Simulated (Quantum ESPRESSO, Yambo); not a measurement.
A series of runs on BeTe (F-43m).

It takes space group F-43m (No. 216, cubic). Conventional cell: a = 5.663 Å, b = 5.663 Å, c = 5.663 Å, α = 90.00°, β = 90.00°, γ = 90.00°. Nearest to Be lie 4 Te at 2.45 Å. Nearest to Te lie 4 Be at 2.45 Å. Farther neighbours and most contacts between anions are not listed.

```cif
data_structure
_symmetry_space_group_name_H-M 'P 1'
_symmetry_Int_Tables_number 1
_cell_length_a 4.0043
_cell_length_b 4.0043
_cell_length_c 4.0043
_cell_angle_alpha 60.000
_cell_angle_beta 60.000
_cell_angle_gamma 60.000
_cell_volume 45.40
loop_
_atom_site_label
_atom_site_type_symbol
_atom_site_fract_x
_atom_site_fract_y
_atom_site_fract_z
_atom_site_occupancy
Be1 Be 0.00000 0.00000 0.00000 1
Te2 Te 0.75000 0.75000 0.75000 1
```

The cell and positions are those that the Materials Project relaxed with its own functionals (PBE, PBE+U or r2SCAN), kept fixed. Spin-orbit coupling is left out unless a run names it.

G0W0 on PBE (4×4×4 mesh, Godby-Needs plasmon pole) with the bands raised and the other setting held. Program: Yambo 5.3.0.

```csv
run,1000 / bands,G0W0 gap (eV)
"549 bands, screening to 210.9 eV",1.821,2.941
"397 bands, screening to 210.9 eV",2.519,2.930
"262 bands, screening to 210.9 eV",3.817,2.907
"149 bands, screening to 210.9 eV",6.711,2.844
"45 bands, screening to 210.9 eV",22.22,2.636
```

Fit the values against 1000 / bands by a straight line and predict the withheld run, 80 bands, screening to 210.9 eV (1000 / bands = 12.5). How good is the prediction?

Least squares: the means are x = 7.418 and y = 2.852 eV; Σ(x − x̄)(y − ȳ) = -4.268 and Σ(x − x̄)² = 288, so the slope is -0.01482.

G0W0: 2.962 −0.01482 x eV, with an r.m.s. residual of 0.009 eV. It predicts 2.776 eV; the run gave 2.732 eV, a miss of −0.044 eV, 14 % of the range of the series. The form holds roughly.

An intercept here is a limit in this one setting alone. Bands and cutoff are coupled, so one setting never gives the basis limit.

Limits: not at the basis limit; no spin-orbit coupling; coarse k mesh.

Measured cost of this study's runs, whether or not they are used above (PBE, BeTe, 2 atoms, cutoff 88 Ry), all on 4 MPI ranks of Arm Neoverse V2, shared host:

| program | run | k-mesh | bands | wall time |
| --- | --- | --- | --- | --- |
| Quantum ESPRESSO's pw.x | SCF | 6×6×6 | – | 5.4 s |
| Quantum ESPRESSO's pw.x | states at fixed density | 4×4×4 | 549 | 82 s |

Each time is that of one step. Some steps read the files of earlier runs, which need not all be listed here.

[Paths, hosts, dates, memory and timing lines, banners, echoed tables and standing remarks are left out of the program output.]

[Logs are printed without paths, hosts, clocks, repeated set-up lines and the standing remarks that a program may print on its own settings, such as how far it seeks lower states.]

[Runs of the session that timed out or met a known fault of the program may be left out.]

[Hosts, paths, dates, database ids (printed as entryN), source tags and the programs' standing remarks are cut or masked in the printed files.]

[This study's Quantum ESPRESSO runs used version 7.5.]
